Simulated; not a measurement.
# HfS2 (model structure): convergence and level of theory in optics

How far do the settings move the optical read-outs of HfS2 (model structure)? The structure is a model built here, which may or may not match a known phase.

Program: an electronic-structure code. Level of theory: DFT, PBE, plane-wave PAW, default files, scalar-relativistic, independent-particle optical response without local fields. Results are calculated unless marked as measured.

## 1. Starting point

The cell holds 3 atoms: 1 Hf and 2 S. Cell: a = 3.551 Å, b = 3.551 Å, c = 29.611 Å, α = 90.0°, β = 90.0°, γ = 120.0°. All Ti replaced by Hf in a single layer of TiS2. Vacuum lies along c. The height across the vacuum is the one that the program set for its solve, not the one typed.

## 2. Relaxation

The structure was built or cut out here, so it is relaxed before any spectrum is computed.

This step: DFT, PBE, plane-wave PAW, default files, scalar-relativistic, relaxation.

input.yaml reads:

```yaml
crystal:
  lattice:
    - [3.55073497, 0.0, 0.0]
    - [-1.77536749, 3.07502668, 0.0]
    - [0.0, 0.0, 18.80316428]
  atoms:
    - { symbol: Hf, position: [0.0, 0.0, 0.50009571] }
    - { symbol: S, position: [0.66666667, 0.33333333, 0.57725939] }
    - { symbol: S, position: [0.33333333, 0.66666667, 0.42274061] }
  periodic: [true, true, false]
kpoints:
  mp_grid: { grid: [9, 9, 1] }
scf:
  occupations: { method: fermi_dirac, width: 0.05 }
hamiltonian:
  xc: pbe
  pseudopotentials: { kind: paw }
output:
  forces: true
  stress: true
relax:
  f_tol: 0.02
  max_steps: 50
  cell: {}
```

Launch:

```sh
> dft run input.yaml --threads 4 --pin off --max-ram 8192MiB --backend cpu --events-out ev --progress --plain --runs-dir out
```

Numbers of over 12 decimals in the logs are rounded to 6 here.

The program printed:

```text
[...]
F+E_penalty+E_count = -17530.20500235 eV   max|allowed force component| = 1.359e-3 eV/Å   (the final SCF, on the basis selected at the relaxed cell)
  cell:  # Å, volume = 342.1374 Å³
    - [3.652660, 2.969616639268079e-9, 0]
    - [-1.826330, 3.163296, 0]
    - [0, 0, 29.610884]
  atoms:
    - { symbol: Hf, position: [0, 0, 0.317524] }
    - { symbol: S, position: [0.666667, 0.333333, 0.366358] }
    - { symbol: S, position: [0.333333, 0.666667, 0.268692] }
[key lines of the parts left out:]
SCF converged after 8 iterations
Free energy (F): -17530.205002 eV
Fermi energy:    -5.771116 eV
P = ½ c Tr σ = -0.0227 N/m
```

Run time: 10 s. Hardware: 4 threads of Arm Neoverse V2, shared host; peak memory 0.58 GiB; 36 s of CPU time.

With the open boundary the program solves in a cell lengthened to 29.6 Å along the normal; volumes below are of that cell.

The steps of the relaxation:

```
step  energy less that of the first step (eV)  largest force component (eV/Å)  volume (Å³)
   1                                   0.0000                          0.5179       323.31
   2                                  -0.0691                          0.2354       340.80
   3                                  -0.0713                          0.1204       344.97
   4                                  -0.0739                          0.0010       342.14
  5*                                  -0.0745                          0.0014       342.14
```

Relaxation steps marked * repeat the geometry before them on a plane-wave basis chosen anew for their cell, so energy and pressure can jump there.

The run keeps the 6 symmetry operations that it works with, so distortions that break them were not tested.

| cell as run | before | after | change |
| --- | --- | --- | --- |
| a (Å) | 3.551 | 3.653 | +2.9 % |
| b (Å) | 3.551 | 3.653 | +2.9 % |

The relaxed structure:

```
Hf S
1.0
     3.65266    0.00000    0.00000
    -1.82633    3.16330    0.00000
     0.00000    0.00000   29.61088
Hf S
1 2
Direct
  0.00000 0.00000 0.31752
  0.66667 0.33333 0.36636
  0.33333 0.66667 0.26869
```

The relaxation ends with a largest force component of 0.0014 eV/Å.

## 3. Spectrum

With the density converged, the vertical transitions are summed over the zone.

This step: DFT, PBE, plane-wave PAW, default files, scalar-relativistic, independent-particle optical response without local fields.

input.yaml reads:

```yaml
crystal:
  lattice:
    - [3.6526601399, 3.0e-09, 0.0]
    - [-1.8263300725, 3.1632964711, 0.0]
    - [0.0, 0.0, 17.89]
  atoms:
    - { symbol: Hf, position: [0.0, 0.0, 0.4999979872] }
    - { symbol: S, position: [0.6666666667, 0.3333333333, 0.5808273131] }
    - { symbol: S, position: [0.3333333333, 0.6666666667, 0.4191726869] }
kpoints:
  mp_grid: { grid: [8, 8, 1] }
scf:
  occupations: { method: fixed }
hamiltonian:
  xc: pbe
  pseudopotentials: { kind: paw }
output:
  optics:
    e_range: [0, 15]
    de: 0.05
    sigma: 0.1
    nscf_kmesh: { grid: [15, 15, 1] }
    bands: { spectra_wanted_up_to: 15 }
```

The program printed:

```text
[...]
Crystal: 3 atoms, lattice volume = 206.709 Å³
Basis set: ecut = 420 eV, 3935 PW (Γ)
Bands: 23, of which v1, the nominal top of the filled ones, is band 19 counted from 1 (18 counted from 0)
[...]
k-points: 10 of 64
[...]
SCF 1 converged in 10 iterations: F = -17530.204073 eV  dr2 = 3.98e-13
[...]
SCF converged after 10 iterations
Free energy (F): -17530.204073 eV
[...]
Fermi energy:    -1.439731 eV
[...]
(head of the table of spectra)
# eps_inf(xx yy zz) = 4.151982 4.151982 2.828415
# eps_inf_bands = all
# eps_inf_summed_bands(xx yy zz) = 4.137741 4.137741 2.813647
# eps_inf_completed(xx yy zz) = 4.151982 4.151982 2.828415
# k_sum = mesh_cells
# eps2_relative_error = 0.0007
# eps_inf_relative_error = 0.0038
# f_sum_n_eff(xx yy zz) = 21.188895 21.188895 21.119382 of n_electrons = 38.000000
# f_sum_n_eff_momentum_only(xx yy zz) = 22.968979 22.968979 22.970389
# n_bands = 60
# n_bands_set_by = photon_energy
# valid_up_to_ev = 20.509895
# evaluated_top_ev = 84.350000
# all_electron_strengths = true
# band_completion = completed
# lanczos_steps = 7
# wanted_up_to_ev = 15.000000
# change_inside_cells = 0.0002 (estimated)
```

It took 17 s on 4 threads; peak memory 1.1 GiB; 63 s of CPU time.

This step gave:

```
static polarisability along x                         : 4.487 Å
onset (0.5 % absorbance, or the direct gap if higher) : 2.072 eV
strongest absorbance peak                             : 2.567 eV
peak absorbance                                       : 20.71 %
least direct gap on the mesh                          : 2.072 eV
bands summed                                          : 60
spectra valid up to                                   : 20.51 eV
program's estimate of the k-sum error in Im epsilon   : 0.07 %
electrons in the f-sum                                : 21.19
```

The absorbance of the free sheet, E ∥ x or y has structure finer than the step of the table below, so its rows give means over 0.5 eV, whole bins alone (the curve runs from 0 to 15 eV). Peaks (eV: height): 2.55: 20.6, 4.60: 7.09, 5.35: 18.5, 6.35: 18.4, 8.80: 12.0, 9.80: 11.6, 13.35: 9.43.

Absorbance of the free sheet, E ∥ x or y against photon energy; means over each step:

| photon energy (eV) | absorbance of the free sheet, E ∥ x or y (%) |
| --- | --- |
| 1.5 | 0 |
| 2.0 | 1.65 |
| 2.5 | 15.4 |
| 3.0 | 8.50 |
| 3.5 | 3.86 |
| 4.0 | 3.13 |
| 4.5 | 5.29 |
| 5.0 | 6.44 |
| 5.5 | 15.6 |
| 6.0 | 14.8 |
| 6.5 | 15.1 |
| 7.0 | 14.3 |
| 7.5 | 10.4 |
| 8.0 | 9.79 |
| 8.5 | 9.33 |
| 9.0 | 10.4 |
| 9.5 | 9.46 |
| 10.0 | 10.8 |
| 10.5 | 7.27 |
| 11.0 | 6.42 |
| 11.5 | 5.85 |
| 12.0 | 7.27 |
| 12.5 | 7.04 |
| 13.0 | 7.27 |
| 13.5 | 7.88 |
| 14.0 | 7.12 |
| 14.5 | 5.27 |

## 4. Spin-orbit coupling

Does spin-orbit coupling matter here? It needs spinor wave functions, so it costs several times more.

This step: DFT, PBE, plane-wave PAW, default files, with spin-orbit coupling, independent-particle optical response without local fields.

input.yaml: that of step 3 with these lines changed.

```diff
@@ -15,3 +15,6 @@
   xc: pbe
-  pseudopotentials: { kind: paw }
+  pseudopotentials: { kind: paw_fr }
+magnetization:
+  noncollinear: true
+  spin_orbit: true
 output:
```

The program printed:

```text
[...]
Crystal: 3 atoms, lattice volume = 206.709 Å³
Basis set: ecut = 420 eV, 3935 PW (Γ)
Bands: 46, of which v1, the nominal top of the filled ones, is band 38 counted from 1 (37 counted from 0)
[...]
k-points: 10 of 64
[...]
SCF 1 converged in 11 iterations: F = -17548.840511 eV  dr2 = 2.98e-12
[...]
SCF converged after 11 iterations
Magnetization: |M| = 0.0000 μB,  M = (+0.0000, +0.0000, +0.0000) μB
[...]
Free energy (F): -17548.840511 eV
[...]
Fermi energy:    -1.372148 eV
[...]
(head of the table of spectra)
# eps_inf(xx yy zz) = 4.151585 4.151585 2.826915
# eps_inf_bands = all
# eps_inf_summed_bands(xx yy zz) = 4.137173 4.137173 2.811965
# eps_inf_completed(xx yy zz) = 4.151585 4.151585 2.826915
# k_sum = mesh_cells
# eps2_relative_error = 0.0017
# eps_inf_relative_error = 0.0038
# f_sum_n_eff(xx yy zz) = 21.176997 21.176997 21.105128 of n_electrons = 38.000000
# f_sum_n_eff_momentum_only(xx yy zz) = 22.956753 22.956753 22.956997
# n_bands = 119
# n_bands_set_by = photon_energy
# valid_up_to_ev = 20.468573
# evaluated_top_ev = 84.250000
# all_electron_strengths = true
# band_completion = completed
# lanczos_steps = 7
# wanted_up_to_ev = 15.000000
# change_inside_cells = 0.0002 (estimated)
```

Wall time 2.6 min (4 threads); peak memory 2.1 GiB.

This step gave:

| Quantity | Value |
| --- | --- |
| onset (0.5 % absorbance, or the direct gap if higher) | 1.981 eV |
| strongest absorbance peak | 2.611 eV |
| peak absorbance | 19.63 % |
| least direct gap on the mesh | 1.981 eV |
| bands summed | 119 |
| spectra valid up to | 20.47 eV |
| program's estimate of the k-sum error in Im epsilon | 0.17 % |
| electrons in the f-sum | 21.18 |

The absorbance of the free sheet has structure finer than the step of the table below, so its rows give means over 0.5 eV, whole bins alone (the curve runs from 0 to 15 eV). Peaks (eV: height): base run 2.55: 20.6, 4.60: 7.09, 5.35: 18.5, 6.35: 18.4, 8.80: 12.0, 9.80: 11.6, 13.35: 9.43; spin-orbit coupling 2.60: 19.6, 5.40: 18.0, 6.40: 17.7, 6.95: 16.0, 8.00: 11.5, 8.80: 11.8, 10.00: 11.5.

The runs together. Table of absorbance of the free sheet by photon energy; means over each step:

| photon energy (eV) | base run (%) | spin-orbit coupling (%) |
| --- | --- | --- |
| 1.5 | 0 | 4.5e-5 |
| 2.0 | 1.65 | 1.97 |
| 2.5 | 15.4 | 15.1 |
| 3.0 | 8.50 | 8.64 |
| 3.5 | 3.86 | 3.97 |
| 4.0 | 3.13 | 3.24 |
| 4.5 | 5.29 | 5.34 |
| 5.0 | 6.44 | 5.90 |
| 5.5 | 15.6 | 15.5 |
| 6.0 | 14.8 | 14.6 |
| 6.5 | 15.1 | 15.2 |
| 7.0 | 14.3 | 13.8 |
| 7.5 | 10.4 | 11.2 |
| 8.0 | 9.79 | 10.0 |
| 8.5 | 9.33 | 9.40 |
| 9.0 | 10.4 | 10.5 |
| 9.5 | 9.46 | 9.25 |
| 10.0 | 10.8 | 11.1 |
| 10.5 | 7.27 | 7.24 |
| 11.0 | 6.42 | 6.26 |
| 11.5 | 5.85 | 5.88 |
| 12.0 | 7.27 | 7.51 |
| 12.5 | 7.04 | 6.82 |
| 13.0 | 7.27 | 7.54 |
| 13.5 | 7.88 | 7.72 |
| 14.0 | 7.12 | 6.79 |
| 14.5 | 5.27 | 5.34 |

The static polarisability stays at 4.49 Å, the least direct gap goes from 2.07 to 1.98 eV, the onset goes from 2.07 to 1.98 eV and the strongest peak goes from 2.57 to 2.61 eV, at 9.3 times the base run's time.

## 5. Coarser mesh, 6×6×1

The spectrum is a sum over the zone, so the mesh is the first thing to converge.

This step: DFT, PBE, plane-wave PAW, default files, scalar-relativistic, independent-particle optical response without local fields.

input.yaml, the sections that differ from step 4:

```yaml
hamiltonian:
  xc: pbe
  pseudopotentials: { kind: paw }
output:
  optics:
    e_range: [0, 15]
    de: 0.05
    sigma: 0.1
    nscf_kmesh: { grid: [6, 6, 1] }
    bands: { spectra_wanted_up_to: 15 }
# crystal, kpoints, scf: as in step 4
# magnetization: removed
```

The program printed:

```text
[...]
Crystal: 3 atoms, lattice volume = 206.709 Å³
Basis set: ecut = 420 eV, 3935 PW (Γ)
Bands: 23, of which v1, the nominal top of the filled ones, is band 19 counted from 1 (18 counted from 0)
[...]
k-points: 10 of 64
[...]
SCF 1 converged in 10 iterations: F = -17530.204073 eV  dr2 = 3.98e-13
[...]
SCF converged after 10 iterations
Free energy (F): -17530.204073 eV
[...]
Fermi energy:    -1.439731 eV
[...]
(head of the table of spectra)
# eps_inf(xx yy zz) = 4.152211 4.152211 2.828602
# eps_inf_bands = all
# eps_inf_summed_bands(xx yy zz) = 4.137986 4.137986 2.813891
# eps_inf_completed(xx yy zz) = 4.152211 4.152211 2.828602
# k_sum = mesh_cells
# eps2_relative_error = 0.0031
# eps_inf_relative_error = 0.0038
# f_sum_n_eff(xx yy zz) = 21.197380 21.197380 21.122601 of n_electrons = 38.000000
# f_sum_n_eff_momentum_only(xx yy zz) = 22.971706 22.971706 22.976188
# n_bands = 60
# n_bands_set_by = photon_energy
# valid_up_to_ev = 20.503862
# evaluated_top_ev = 84.900000
# all_electron_strengths = true
# band_completion = completed
# lanczos_steps = 8
# wanted_up_to_ev = 15.000000
# change_inside_cells = 0.0006 (estimated)
```

Run time: 6.4 s. Hardware: 4 threads; peak memory 0.78 GiB; 23 s of CPU time.

This step gave:

```
static polarisability along x                         : 4.488 Å
onset (0.5 % absorbance, or the direct gap if higher) : 2.072 eV
strongest absorbance peak                             : 2.568 eV
peak absorbance                                       : 20.70 %
least direct gap on the mesh                          : 2.072 eV
bands summed                                          : 60
spectra valid up to                                   : 20.50 eV
program's estimate of the k-sum error in Im epsilon   : 0.31 %
electrons in the f-sum                                : 21.20
```

The absorbance of the free sheet has structure finer than the step of the table below, so its rows give means over 0.25 eV, whole bins alone (the curve runs from 0 to 15 eV). Peaks (eV: height): base run 2.550: 20.6, 4.600: 7.09, 5.350: 18.5, 6.350: 18.4, 8.800: 12.0, 9.800: 11.6, 13.350: 9.43; coarser mesh, 6×6×1 2.550: 20.6, 4.600: 7.08, 5.350: 18.5, 6.350: 18.4, 8.800: 12.0, 9.800: 11.6, 13.350: 9.42.

The runs together. Table of absorbance of the free sheet by photon energy; means over each step:

```csv
photon energy (eV),base run (%),"coarser mesh, 6×6×1 (%)"
1.75,0.00177,0.00175
2.00,1.02,1.03
2.25,6.81,6.82
2.50,18.0,18.0
2.75,14.0,14.0
3.00,8.24,8.26
3.25,5.38,5.39
3.50,3.76,3.78
3.75,3.00,3.01
4.00,3.08,3.10
4.25,3.67,3.68
4.50,5.84,5.84
4.75,4.69,4.69
5.00,5.65,5.65
5.25,13.9,13.9
5.50,15.9,15.9
5.75,13.5,13.5
6.00,14.9,14.9
6.25,16.8,16.8
6.50,14.9,14.9
6.75,13.4,13.4
7.00,14.8,14.8
7.25,12.9,12.9
7.50,10.2,10.2
7.75,9.23,9.21
8.00,10.4,10.4
8.25,8.91,8.92
8.50,8.79,8.80
8.75,11.3,11.3
9.00,10.2,10.2
9.25,9.20,9.20
9.50,9.18,9.20
9.75,11.0,11.0
10.00,10.7,10.7
10.25,9.40,9.40
10.50,6.92,6.93
10.75,6.76,6.77
11.00,6.49,6.48
11.25,5.74,5.75
11.50,5.75,5.75
11.75,6.78,6.77
12.00,7.16,7.16
12.25,7.94,7.94
12.50,6.79,6.78
12.75,6.39,6.39
13.00,7.24,7.25
13.25,8.60,8.58
13.50,7.92,7.92
13.75,6.84,6.84
14.00,7.42,7.41
14.25,6.09,6.10
14.50,5.20,5.20
14.75,4.95,4.96
```

The static polarisability stays at 4.49 Å, the least direct gap stays at 2.07 eV, the onset stays at 2.07 eV and the strongest peak stays at 2.57 eV, in 39 % of the base run's time.

[end of part 1 of 2]

[Logs are printed without paths, hosts, clocks, repeated set-up lines and the standing remarks that a program may print on its own settings, such as how far it seeks lower states.]

[Hosts, paths, dates, database ids (printed as entryN), source tags and the programs' standing remarks are cut or masked in the printed files.]
